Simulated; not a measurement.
**The self-interstitial Na_i (6-fold void) in Na2WO4 (Fd-3m) at charge 0**

How does the lattice of Na2WO4 (Fd-3m) respond to Na_i (6-fold void) at charge 0, and which states lie at the filling edge? The model is a cell of 56 host atoms with 1 Na put in.

Program: an electronic-structure code. Level of theory: plane-wave PAW DFT, PBEsol; relaxation and single points of a defect supercell. Results are calculated unless marked as measured.

**1. The structure**

The cell holds 57 atoms: 17 Na, 8 W and 32 O. Cell: a = 9.109 Å, b = 9.109 Å, c = 9.109 Å, α = 90.0°, β = 90.0°, γ = 90.0°. It derives from Na2WO4 (space group Fd-3m). Nearest the centre at fractional (0.625, 0.398, 0.352): Na57 at 0.00 Å, O31 at 1.99 Å, O52 at 1.99 Å, W19 at 1.99 Å, W24 at 1.99 Å, O39 at 2.20 Å, O53 at 2.20 Å, O47 at 2.39 Å.

Known beforehand: the electronic dielectric constant, 2.87, and the static one, 6.09, from a response run on this crystal (DFPT, PBEsol) at that run's own cell.

The cell's shortest repeat is 9.1 Å.

The run is spin-polarised, with the moment locked to 1 μB.

**2. Geometry, PBEsol**

Random displacements of about 0.05 Å break the site symmetry at the start, so that the relaxation can reach a distorted minimum if there is one. Forces are taken at one point at (¼, ¼, ¼). The electron count is odd, so at least one spin is unpaired; this run locks the moment at 1 μB.

File q0_M1.relax/input.yaml:

```yaml
crystal:
  lattice:
    - [9.1091061, 0.0, 0.0]
    - [0.0, 9.1091061, 0.0]
    - [0.0, 0.0, 9.1091061]
  atoms:
    - { symbol: Na, position: [0.125, 0.375, 0.375] }
    - { symbol: Na, position: [0.125, 0.875, 0.875] }
    - { symbol: Na, position: [0.625, 0.375, 0.875] }
    - { symbol: Na, position: [0.625, 0.875, 0.375] }
    - { symbol: Na, position: [0.375, 0.125, 0.375] }
    - { symbol: Na, position: [0.375, 0.625, 0.875] }
    - { symbol: Na, position: [0.875, 0.125, 0.875] }
    - { symbol: Na, position: [0.875, 0.625, 0.375] }
    - { symbol: Na, position: [0.375, 0.375, 0.125] }
    - { symbol: Na, position: [0.375, 0.875, 0.625] }
    - { symbol: Na, position: [0.875, 0.375, 0.625] }
    - { symbol: Na, position: [0.875, 0.875, 0.125] }
    - { symbol: Na, position: [0.125, 0.125, 0.125] }
    - { symbol: Na, position: [0.125, 0.625, 0.625] }
    - { symbol: Na, position: [0.625, 0.125, 0.625] }
    - { symbol: Na, position: [0.625, 0.625, 0.125] }
    - { symbol: W, position: [0.25, 0.25, 0.75] }
    - { symbol: W, position: [0.25, 0.75, 0.25] }
    - { symbol: W, position: [0.75, 0.25, 0.25] }
    - { symbol: W, position: [0.75, 0.75, 0.75] }
    - { symbol: W, position: [0.0, 0.0, 0.5] }
    - { symbol: W, position: [0.0, 0.5, 0.0] }
    - { symbol: W, position: [0.5, 0.0, 0.0] }
    - { symbol: W, position: [0.5, 0.5, 0.5] }
    - { symbol: O, position: [0.36328797, 0.13671203, 0.63671203] }
    - { symbol: O, position: [0.36328797, 0.63671203, 0.13671203] }
    - { symbol: O, position: [0.86328797, 0.13671203, 0.13671203] }
    - { symbol: O, position: [0.86328797, 0.63671203, 0.63671203] }
    - { symbol: O, position: [0.13671203, 0.36328797, 0.63671203] }
    - { symbol: O, position: [0.13671203, 0.86328797, 0.13671203] }
    - { symbol: O, position: [0.63671203, 0.36328797, 0.13671203] }
    - { symbol: O, position: [0.63671203, 0.86328797, 0.63671203] }
    - { symbol: O, position: [0.13671203, 0.13671203, 0.86328797] }
    - { symbol: O, position: [0.13671203, 0.63671203, 0.36328797] }
    - { symbol: O, position: [0.63671203, 0.13671203, 0.36328797] }
    - { symbol: O, position: [0.63671203, 0.63671203, 0.86328797] }
    - { symbol: O, position: [0.36328797, 0.36328797, 0.86328797] }
    - { symbol: O, position: [0.36328797, 0.86328797, 0.36328797] }
    - { symbol: O, position: [0.86328797, 0.36328797, 0.36328797] }
    - { symbol: O, position: [0.86328797, 0.86328797, 0.86328797] }
    - { symbol: O, position: [0.38671203, 0.11328797, 0.11328797] }
    - { symbol: O, position: [0.38671203, 0.61328797, 0.61328797] }
    - { symbol: O, position: [0.88671203, 0.11328797, 0.61328797] }
    - { symbol: O, position: [0.88671203, 0.61328797, 0.11328797] }
    - { symbol: O, position: [0.11328797, 0.38671203, 0.11328797] }
    - { symbol: O, position: [0.11328797, 0.88671203, 0.61328797] }
    - { symbol: O, position: [0.61328797, 0.38671203, 0.61328797] }
    - { symbol: O, position: [0.61328797, 0.88671203, 0.11328797] }
    - { symbol: O, position: [0.11328797, 0.11328797, 0.38671203] }
    - { symbol: O, position: [0.11328797, 0.61328797, 0.88671203] }
    - { symbol: O, position: [0.61328797, 0.11328797, 0.88671203] }
    - { symbol: O, position: [0.61328797, 0.61328797, 0.38671203] }
    - { symbol: O, position: [0.38671203, 0.38671203, 0.38671203] }
    - { symbol: O, position: [0.38671203, 0.88671203, 0.88671203] }
    - { symbol: O, position: [0.88671203, 0.38671203, 0.88671203] }
    - { symbol: O, position: [0.88671203, 0.88671203, 0.38671203] }
  supercell: [1, 1, 1]
  defects:
    - { interstitial: { symbol: Na, position: [0.625, 0.398085, 0.351915] } }
basis:
  ecutwfc: 420
  xc_grid: 2
hamiltonian:
  xc: pbesol
kpoints:
  mp_grid: { grid: [1, 1, 1], shift: [0.25, 0.25, 0.25] }
magnetization:
  spin_polarized: true
  initial_magnetization: 1
  spin_locking: { lock_magnetization: hard }
scf:
  occupations: { method: fixed }
  max_iter: 100
output:
  forces: true
  charged_corrections: { epsilon: 2.87, static_epsilon: 6.09 }
relax:
  f_tol: 0.02
  max_steps: 80
  random_displacement: { amplitude: 0.05, seed: 3671 }
checkpoint:
  write: "../q0_M1.relax.run"
  compress: false
  write_wavefunctions: true
  write_every: 100000
```

The run is started by

```sh
$ dft run input.yaml --threads 4 --pin off --max-ram 7536MiB --backend cpu --events-out ev --progress --plain --runs-dir out
```

Numbers of over 12 decimals in the logs are rounded to 6 here.

The program printed:

```text
[... repeated set-up lines and file paths are left out, and long positions are rounded to six places ...]
Engine: dft, aarch64-unknown-linux-gnu
Pseudopotentials: kind: paw
Pseudopotential: Na, paw, valence charge 9, recommended cutoff 420 eV (normal), Na.paw
Pseudopotential: W, paw, valence charge 14, recommended cutoff 420 eV (normal), W.paw
Pseudopotential: O, paw, valence charge 6, recommended cutoff 420 eV (normal), O.paw
Functional definition: PBEsol
  exchange = pbesol_x
  correlation = pbesol_c
Crystal: 57 atoms, lattice volume = 755.835 Å³
Basis set: ecut = 420 eV, 14771 PW (Γ), exchange–correlation on 128×128×128 points (8 copies of the dense FFT grid, shifted against one another)
Bands: 286, of which v1, the nominal top of the filled ones, is band 229 counted from 1 (228 counted from 0)
Symmetry: 1 space group operations
k-points: 1
Non-local potential: Na, projectors of the file, l = 0: 3, l = 1: 2, l = 2: 1
Non-local potential: W, projectors of the file, l = 0: 3, l = 1: 2, l = 2: 2, l = 3: 1
Non-local potential: O, projectors of the file, l = 0: 2, l = 1: 2, l = 2: 1
PAW form: soft (Blöchl's): semilocal exchange-correlation on the pseudo side does not see the compensation charge
PAW frozen core: Na, regenerated for the run's functional, and the local potential with it (the file was generated under x = pbe(κ = 0.804, μ = 0.219515), c = pbe(β = 0.066725))
PAW frozen core: W, regenerated for the run's functional, and the local potential with it (the file was generated under x = pbe(κ = 0.804, μ = 0.219515), c = pbe(β = 0.066725))
PAW frozen core: O, regenerated for the run's functional, and the local potential with it (the file was generated under x = pbe(κ = 0.804, μ = 0.219515), c = pbe(β = 0.066725))
PAW one-centre angular grid: Na, 110 points (default); XC on 64 Gauss nodes
PAW one-centre angular grid: W, 590 points (default); XC on 64 Gauss nodes
PAW one-centre angular grid: O, 110 points (default); XC on 64 Gauss nodes
Initial density: superposition of atomic densities (chi_scale 0.1, normalization cell, long waves kept (reshape's long-wave potential 0.44 eV rms))
Starting moments: Σ|m| = 1 μB on 57 of 57 sites
Initial wavefunctions: pseudopotential atomic-orbital guess
Functional: x = pbesol(κ = 0.804, μ = 0.123457), c = pbesol(β = 0.046)
SCF iter   1: F=—  HF=-125170.508561 eV  |F-HF|=—  |Δ(HF+E_count)|=         —  Δρ=5.56e-2 (↑5.37e-2 ↓5.56e-2)  dr2=1.66e2  dr2_m=2.94e-2  M=1.000 μB ∫|m|=1.006 μB  β_m=0.30  ethr=3.10e-3  ⟨swp⟩=5.0  Hψ=1666  notcnv=0  defer=106
preconditioner: auto → Resta (q_TF=auto, 2.509 Å⁻¹)  ε∞=3.9  [insulator: Δε(μ)=0.051 eV  Ē_g=12.428 eV  n_scr=202 (ndim 8)  ℏωp=21.1 eV  f_vac=0.000  ε∞_Penn≈3.9]
spin=Collinear: Resta preconditioning applied to the charge; magnetization (m = ρ↑ − ρ↓) channel mixes plain (no charge-response kernel on spin).
SCF iter   2: F=—  HF=-125137.606665 eV  |F-HF|=—  |Δ(HF+E_count)|=    3.29e1  Δρ=3.18e-2 (↑3.18e-2 ↓3.18e-2)  dr2=5.12e1  dr2_m=2.28e-1  M=1.000 μB ∫|m|=1.057 μB  β_m=0.44  ethr=3.10e-3  ⟨swp⟩=3.0  Hψ=986  notcnv=0  defer=108
SCF iter   3: F=—  HF=-125123.955621 eV  |F-HF|=—  |Δ(HF+E_count)|=    1.37e1  Δρ=1.98e-2 (↑1.98e-2 ↓1.20e-2)  dr2=1.21e1  dr2_m=4.09e-1  M=1.000 μB ∫|m|=1.129 μB  β_m=0.49  ethr=3.10e-3  ⟨swp⟩=3.0  Hψ=1259  notcnv=0  defer=110
SCF iter   4: F=—  HF=-125121.515958 eV  |F-HF|=—  |Δ(HF+E_count)|=    2.44e0  Δρ=1.20e-2 (↑1.20e-2 ↓6.90e-3)  dr2=4.56e0  dr2_m=1.52e-1  M=1.000 μB ∫|m|=1.094 μB  β_m=0.48  ethr=2.65e-3  ⟨swp⟩=3.5  Hψ=977  notcnv=0  defer=106
SCF iter   5: F=—  HF=-125120.686294 eV  |F-HF|=—  |Δ(HF+E_count)|=   8.30e-1  Δρ=1.14e-2 (↑1.14e-2 ↓3.51e-3)  dr2=2.80e0  dr2_m=2.07e-1  M=1.000 μB ∫|m|=1.119 μB  β_m=0.53  ethr=9.97e-4  ⟨swp⟩=3.0  Hψ=631  notcnv=0  defer=103
SCF iter   6: F=—  HF=-125120.678692 eV  |F-HF|=—  |Δ(HF+E_count)|=   7.60e-3  Δρ=1.03e-2 (↑1.03e-2 ↓2.52e-3)  dr2=2.05e0  dr2_m=1.70e-1  M=1.000 μB ∫|m|=1.107 μB  β_m=0.45  ethr=6.12e-4  ⟨swp⟩=3.5  Hψ=637  notcnv=0  defer=111
SCF iter   7: F=—  HF=-125120.621218 eV  |F-HF|=—  |Δ(HF+E_count)|=   5.75e-2  Δρ=9.57e-3 (↑9.57e-3 ↓1.39e-3)  dr2=1.81e0  dr2_m=1.55e-1  M=1.000 μB ∫|m|=1.107 μB  β_m=0.66  ethr=4.49e-4  ⟨swp⟩=2.0  Hψ=621  notcnv=0  defer=106
SCF iter   8: F=—  HF=-125120.498361 eV  |F-HF|=—  |Δ(HF+E_count)|=   1.23e-1  Δρ=7.74e-3 (↑7.74e-3 ↓5.95e-4)  dr2=1.16e0  dr2_m=1.03e-1  M=1.000 μB ∫|m|=1.091 μB  β_m=0.79  ethr=3.95e-4  ⟨swp⟩=2.5  Hψ=478  notcnv=0  defer=108
SCF iter   9: F=—  HF=-125120.630432 eV  |F-HF|=—  |Δ(HF+E_count)|=   1.32e-1  Δρ=1.15e-2 (↑1.15e-2 ↓8.67e-4)  dr2=2.36e0  dr2_m=2.28e-1  M=1.000 μB ∫|m|=1.127 μB  β_m=0.55  ethr=2.54e-4  ⟨swp⟩=2.5  Hψ=547  notcnv=0  defer=113
SCF iter  10: F=—  HF=-125120.577556 eV  |F-HF|=—  |Δ(HF+E_count)|=   5.29e-2  Δρ=1.09e-2 (↑1.09e-2 ↓2.43e-4)  dr2=2.20e0  dr2_m=2.05e-1  M=1.000 μB ∫|m|=1.123 μB  β_m=0.77  ethr=2.54e-4  ⟨swp⟩=1.5  Hψ=550  notcnv=0  defer=103
SCF iter  11: F=—  HF=-125120.484307 eV  |F-HF|=—  |Δ(HF+E_count)|=   9.32e-2  Δρ=6.28e-3 (↑6.28e-3 ↓1.86e-4)  dr2=7.42e-1  dr2_m=6.82e-2  M=1.000 μB ∫|m|=1.072 μB  β_m=0.76  ethr=2.54e-4  ⟨swp⟩=2.5  Hψ=478  notcnv=0  defer=103
SCF iter  12: F=—  HF=-125120.509108 eV  |F-HF|=—  |Δ(HF+E_count)|=   2.48e-2  Δρ=1.00e-2 (↑1.00e-2 ↓1.32e-4)  dr2=1.91e0  dr2_m=1.74e-1  M=1.000 μB ∫|m|=1.115 μB  β_m=0.84  ethr=1.62e-4  ⟨swp⟩=1.0  Hψ=472  notcnv=0  defer=107  recentre
SCF iter  13: F=—  HF=-125120.485677 eV  |F-HF|=—  |Δ(HF+E_count)|=   2.34e-2  Δρ=6.80e-3 (↑6.80e-3 ↓8.67e-5)  dr2=8.86e-1  dr2_m=8.01e-2  M=1.000 μB ∫|m|=1.079 μB  β_m=0.68  ethr=1.62e-4  ⟨swp⟩=1.0  Hψ=472  notcnv=0  defer=102
SCF iter  14: F=—  HF=-125120.487042 eV  |F-HF|=—  |Δ(HF+E_count)|=   1.36e-3  Δρ=8.80e-3 (↑8.80e-3 ↓2.88e-5)  dr2=1.47e0  dr2_m=1.34e-1  M=1.000 μB ∫|m|=1.090 μB  β_m=0.41  ethr=1.62e-4  ⟨swp⟩=1.0  Hψ=542  notcnv=0  defer=105
SCF iter  15: F=—  HF=-125120.487333 eV  |F-HF|=—  |Δ(HF+E_count)|=   2.91e-4  Δρ=8.87e-3 (↑8.87e-3 ↓2.62e-5)  dr2=1.49e0  dr2_m=1.36e-1  M=1.000 μB ∫|m|=1.090 μB  β_m=0.39  ethr=1.62e-4  ⟨swp⟩=1.0  Hψ=472  notcnv=0  defer=100
SCF iter  16: F=—  HF=-125120.483130 eV  |F-HF|=—  |Δ(HF+E_count)|=   4.20e-3  Δρ=5.92e-3 (↑5.92e-3 ↓4.73e-5)  dr2=6.58e-1  dr2_m=6.09e-2  M=1.000 μB ∫|m|=1.071 μB  β_m=0.25  ethr=1.62e-4  ⟨swp⟩=1.0  Hψ=472  notcnv=0  defer=100
SCF iter  17: F=—  HF=-125120.480993 eV  |F-HF|=—  |Δ(HF+E_count)|=   2.14e-3  Δρ=3.00e-3 (↑3.00e-3 ↓2.84e-5)  dr2=1.64e-1  dr2_m=1.56e-2  M=1.000 μB ∫|m|=1.061 μB  β_m=0.21  ethr=1.44e-4  ⟨swp⟩=1.0  Hψ=472  notcnv=0  defer=101
[...]
relax step  32: F+E_penalty+E_count = -125126.23589147 eV  Δ(F+E_penalty+E_count) = -4.266e-2 eV  max|allowed force component| = 2.603e-1 eV/Å  Δτ_max = 0.1665 Å  (9 SCF iters, dr2 threshold 2.14e-5 eV, accepted)
relax step  33: F+E_penalty+E_count = -125126.31645953 eV  Δ(F+E_penalty+E_count) = -8.057e-2 eV  max|allowed force component| = 5.795e-1 eV/Å  Δτ_max = 0.1918 Å  (8 SCF iters, dr2 threshold 6.77e-5 eV, accepted)
relax step  34: F+E_penalty+E_count = -125126.40065924 eV  Δ(F+E_penalty+E_count) = -8.420e-2 eV  max|allowed force component| = 7.576e-1 eV/Å  Δτ_max = 0.1915 Å  (7 SCF iters, dr2 threshold 1.00e-4 eV, accepted)
relax step  35: F+E_penalty+E_count = -125126.50267273 eV  Δ(F+E_penalty+E_count) = -1.020e-1 eV  max|allowed force component| = 3.055e-1 eV/Å  Δτ_max = 0.0839 Å  (7 SCF iters, dr2 threshold 1.00e-4 eV, accepted)
relax step  36: F+E_penalty+E_count = -125126.55442629 eV  Δ(F+E_penalty+E_count) = -5.175e-2 eV  max|allowed force component| = 2.764e-1 eV/Å  Δτ_max = 0.2000 Å  (8 SCF iters, dr2 threshold 1.52e-5 eV, accepted)
relax step  37: F+E_penalty+E_count = -125126.56019131 eV  Δ(F+E_penalty+E_count) = -5.765e-3 eV  max|allowed force component| = 1.039e-1 eV/Å  Δτ_max = 0.0451 Å  (8 SCF iters, dr2 threshold 1.24e-5 eV, accepted)
relax step  38: F+E_penalty+E_count = -125126.56986641 eV  Δ(F+E_penalty+E_count) = -9.675e-3 eV  max|allowed force component| = 2.503e-2 eV/Å  Δτ_max = 0.0209 Å  (8 SCF iters, dr2 threshold 1.52e-6 eV, accepted)
relax step  39: F+E_penalty+E_count = -125126.57054140 eV  Δ(F+E_penalty+E_count) = -6.750e-4 eV  max|allowed force component| = 3.684e-2 eV/Å  Δτ_max = 0.0148 Å  (9 SCF iters, accepted)
SCF iter   1: F=—  HF=-125126.569103 eV  |F-HF|=—  |Δ(HF+E_count)|=         —  Δρ=1.97e-4 (↑1.91e-4 ↓1.97e-4)  dr2=5.84e-4  dr2_m=2.37e-5  M=1.000 μB ∫|m|=1.057 μB  β_m=0.30  ethr=1.31e-6  ⟨swp⟩=4.0  Hψ=1144  notcnv=0  defer=111
SCF iter   2: F=—  HF=-125126.569032 eV  |F-HF|=—  |Δ(HF+E_count)|=   7.17e-5  Δρ=1.41e-4 (↑1.36e-4 ↓1.41e-4)  dr2=2.76e-4  dr2_m=1.25e-5  M=1.000 μB ∫|m|=1.057 μB  β_m=0.60  ethr=1.28e-7  ⟨swp⟩=1.5  Hψ=613  notcnv=0  defer=93
SCF iter   3: F=—  HF=-125126.568979 eV  |F-HF|=—  |Δ(HF+E_count)|=   5.28e-5  Δρ=6.05e-5 (↑6.05e-5 ↓5.49e-5)  dr2=1.05e-4  dr2_m=1.40e-6  M=1.000 μB ∫|m|=1.057 μB  β_m=0.52  ethr=6.05e-8  ⟨swp⟩=2.0  Hψ=850  notcnv=0  defer=93
SCF iter   4: F=—  HF=-125126.568968 eV  |F-HF|=—  |Δ(HF+E_count)|=   1.10e-5  Δρ=1.02e-5 (↑1.02e-5 ↓9.10e-6)  dr2=2.53e-6  dr2_m=6.36e-8  M=1.000 μB ∫|m|=1.057 μB  β_m=0.62  ethr=2.29e-8  ⟨swp⟩=2.0  Hψ=692  notcnv=0  defer=93
SCF iter   5: F=—  HF=-125126.570776 eV  |F-HF|=—  |Δ(HF+E_count)|=   1.81e-3  Δρ=8.10e-6 (↑8.10e-6 ↓5.75e-6)  dr2=1.75e-6  dr2_m=5.62e-8  M=1.000 μB ∫|m|=1.057 μB  β_m=0.60  ethr=5.53e-10  ⟨swp⟩=2.0  Hψ=850  notcnv=0  defer=93
SCF iter   6: F=—  HF=-125126.570776 eV  |F-HF|=—  |Δ(HF+E_count)|=   1.45e-8  Δρ=1.89e-6 (↑1.89e-6 ↓1.61e-6)  dr2=1.02e-7  dr2_m=2.17e-9  M=1.000 μB ∫|m|=1.057 μB  β_m=0.66  ethr=3.82e-10  ⟨swp⟩=2.0  Hψ=680  notcnv=0  defer=93
SCF iter   7: F=-125126.570776 eV  HF=-125126.570776 eV  |F-HF|=7.57e-9  |Δ(HF+E_count)|=   3.30e-8  Δρ=9.60e-7 (↑9.60e-7 ↓9.24e-7)  dr2=2.57e-8  dr2_m=2.95e-10  M=1.000 μB ∫|m|=1.057 μB  ethr=2.19e-11  ⟨swp⟩=3.0  Hψ=1402  notcnv=0
SCF 40 converged in 7 iterations: F = -125126.570776 eV  dr2 = 2.57e-8
relax step  40: F+E_penalty+E_count = -125126.57077645 eV  Δ(F+E_penalty+E_count) = -2.350e-4 eV  max|allowed force component| = 6.914e-3 eV/Å  Δτ_max = 0.0052 Å  (7 SCF iters, accepted)
NSCF: frozen V_eff on 1 k-points
the band table was solved once a step of the walk had ended and its energy, with any forces and stress, was formed, with the checks that follow a solve (2254 applications of the Hamiltonian). They found nothing against the state; [...]
SCF converged after 7 iterations
Stability checked in part: among states of this total moment the steps that led to this state did not find it unstable. No probe was made; neither looks for a lower state of another moment (fixed_total_moment; see scf.lower_state_search)
Magnetization: 1.0000 μB (229.0000 up, 228.0000 down)
Absolute magnetization: 1.0627 μB (∫|ρ↑−ρ↓|, with the PAW one-centre terms)
Spin contamination: 0.0015 ħ² per cell (⟨S²⟩ above its minimum at these occupations)
Per-site moments (μB) at R_I (Å): [(0.000359321, 0.922590), (0.000325578, 0.967313), (0.000359775, 0.922570), [... 54 left out ...]
Free energy (F): -125126.570776 eV
Harris-Foulkes:  -125126.570776 eV  (|F-HF|=7.57e-9)
Internal energy: -125126.570776 eV  (E = F + TS)
E sigma→0 (E₀):  -125126.570776 eV
Fermi energy:    8.856187 (↑ 8.856187, ↓ 5.346817) eV
--- Per-component energies (eV) ---
  E_band       = -5875.790236
  E_kinetic    = 11228.918399
  E_local      = -41318.341365  (includes V_loc(G=0)·N_el)
  E_nonlocal   = 3539.794196
  E_hartree    = 14605.012019
  E_xc         = -5094.328556
  E_vxc        = -5727.172104  (∫ρ·V_xc dr)
  E_paw        = -76665.240053  (= ΣΔE_a)
  E_vpaw       = -2809.090839  (= ΣTr[D̂ρ^β])
  E_aug_tail   = 0.078096  (compensation charges beyond the density's cutoff)
  E_ewald      = -31426.296857
  E_core_change = 3.833345  (= ΣΔE_core)
  E_smearing   = -0.000000  (= −TS)
  E_closure    = -0.000000  (closes the sum)
  Σ components = -125126.570776   (vs F -125126.570776, Δ=0.00e0)
--- Forces (eV/Å), atoms counted from 1 ---
  atom   1  Na     0.00074191     0.00025957     0.00005567
  atom   2  Na     0.00038958    -0.00038686    -0.00011342
  [... 13 atoms left out ...]
  atom  16  Na    -0.00025145    -0.00038853     0.00021891
  [... 2 atoms left out ...]
  atom  19  W     -0.00450131     0.00542406    -0.00691405
  [... 4 atoms left out ...]
  atom  24  W     -0.00076120    -0.00042130     0.00010219
  [... 6 atoms left out ...]
  atom  31  O      0.00022188    -0.00315840     0.00326735
  [... 3 atoms left out ...]
  atom  35  O      0.00048787    -0.00028096     0.00061280
  [... 3 atoms left out ...]
  atom  39  O      0.00156646    -0.00134374     0.00170834
  [... 7 atoms left out ...]
  atom  47  O      0.00015377     0.00041331     0.00005325
  [... 4 atoms left out ...]
  atom  52  O     -0.00080519     0.00052139     0.00026195
  atom  53  O     -0.00001776    -0.00022904     0.00083453
  [... 3 atoms left out ...]
  atom  57  Na     0.00357949     0.00012468    -0.00054379
  max |Σ_I F_I| component: 8.94e-5 eV/Å
--- Band table (eV) ---
  k-point 0 ↑: bands = ["-68.4313", "-68.4312", "-68.4255", "-68.4254", [... 278 left out ...] "14.6787", "14.8947", "14.9145", "14.9620"]
  k-point 0 ↓: bands = ["-68.4293", "-68.4292", "-68.4230", "-68.4229", [... 278 left out ...] "14.7018", "14.9039", "14.9358", "14.9844"]
--- Relaxed structure (40 steps of the walk, 38 accepted, 0 SCFs on fresh bases) ---
  F+E_penalty+E_count = -125126.57077645 eV   max|allowed force component| = 6.914e-3 eV/Å
  atoms:
    - { symbol: Na, position: [0.131940, 0.370552, 0.391898] }
    - { symbol: Na, position: [0.120741, 0.863919, 0.885717] }
    [... 13 atoms left out ...]
    - { symbol: Na, position: [0.626335, 0.637999, 0.124973] }
    [... 2 atoms left out ...]
    - { symbol: W, position: [0.813991, 0.263231, 0.240932] }
    [... 4 atoms left out ...]
    - { symbol: W, position: [0.498524, 0.501021, 0.502945] }
    [... 6 atoms left out ...]
    - { symbol: O, position: [0.719947, 0.391428, 0.112790] }
    [... 3 atoms left out ...]
    - { symbol: O, position: [0.659308, 0.171736, 0.332424] }
    [... 3 atoms left out ...]
    - { symbol: O, position: [0.886410, 0.369479, 0.392307] }
    [... 7 atoms left out ...]
    - { symbol: O, position: [0.611279, 0.387831, 0.614641] }
    [... 4 atoms left out ...]
    - { symbol: O, position: [0.611071, 0.613499, 0.389556] }
    - { symbol: O, position: [0.386549, 0.386107, 0.387032] }
    [... 3 atoms left out ...]
    - { symbol: Na, position: [0.505486, 0.319229, 0.186872] }
```

Elapsed: 12 min, on 4 threads of Arm Neoverse V2, shared host; peak memory 2.5 GiB.

Relaxation path (22 of 40):

```csv
step,energy less that of the first step (eV),largest force component (eV/Å)
1,0.0000,8.4439
3,-4.8916,0.4716
5,-5.1683,0.2190
7,-5.1838,0.0995
8,-5.1865,0.0603
10,-5.1901,0.0657
12,-5.1944,0.6979
14,-5.2246,0.4076
16,-5.2435,0.1803
18,-5.2551,0.1160
20,-5.2966,0.2836
21,-5.3421,0.2866
23,-5.4865,0.2759
25,-5.6400,0.2052
27,-5.6577,0.2520
29,-5.6760,0.1524
31,-5.7108,0.2508
33,-5.8340,0.5795
34,-5.9182,0.7576
36,-6.0720,0.2764
38,-6.0874,0.0250
40,-6.0883,0.0069
```

Relaxation steps 12, 26 were tried and not accepted.

The atoms that moved most (Å, from the sites as typed, ahead of the random displacement, the mean shift of all atoms taken out):

```csv
atom,dx,dy,dz,length
Na57,-1.087,-0.714,-1.506,1.990
Na9,-1.111,0.511,-0.488,1.316
O31,0.760,0.261,-0.221,0.834
O45,-0.680,-0.254,0.293,0.783
W19,0.585,0.125,-0.085,0.604
W22,-0.505,-0.118,0.159,0.543
O50,-0.129,-0.317,0.357,0.494
O35,0.208,0.324,-0.284,0.478
```

The largest force component ends at 0.0069 eV/Å, within the tolerance of 0.02 eV/Å. The energy fell by 6.09 eV, counted from the randomly displaced start.

Neighbours of Na57 at the end:

```csv
atom,distance (Å)
O31,2.169
O53,2.207
O41,2.211
O35,2.351
Na9,2.725
Na5,2.826
W19,2.898
O26,3.117
O37,3.146
Na16,3.156
Na3,3.165
```

(Continued in part 2 of 2.)

[Logs are printed without paths, hosts, clocks, repeated set-up lines and the standing remarks that a program may print on its own settings, such as how far it seeks lower states.]

[Hosts, paths, dates, database ids (printed as entryN), source tags and the programs' standing remarks are cut or masked in the printed files.]

[A defect's name tells the site on which it was built; relaxed atoms can leave that site.]

[For some hosts the program warned that the k-mesh of the response run may be too coarse for force constants and the static dielectric constant; such warnings are not shown here.]
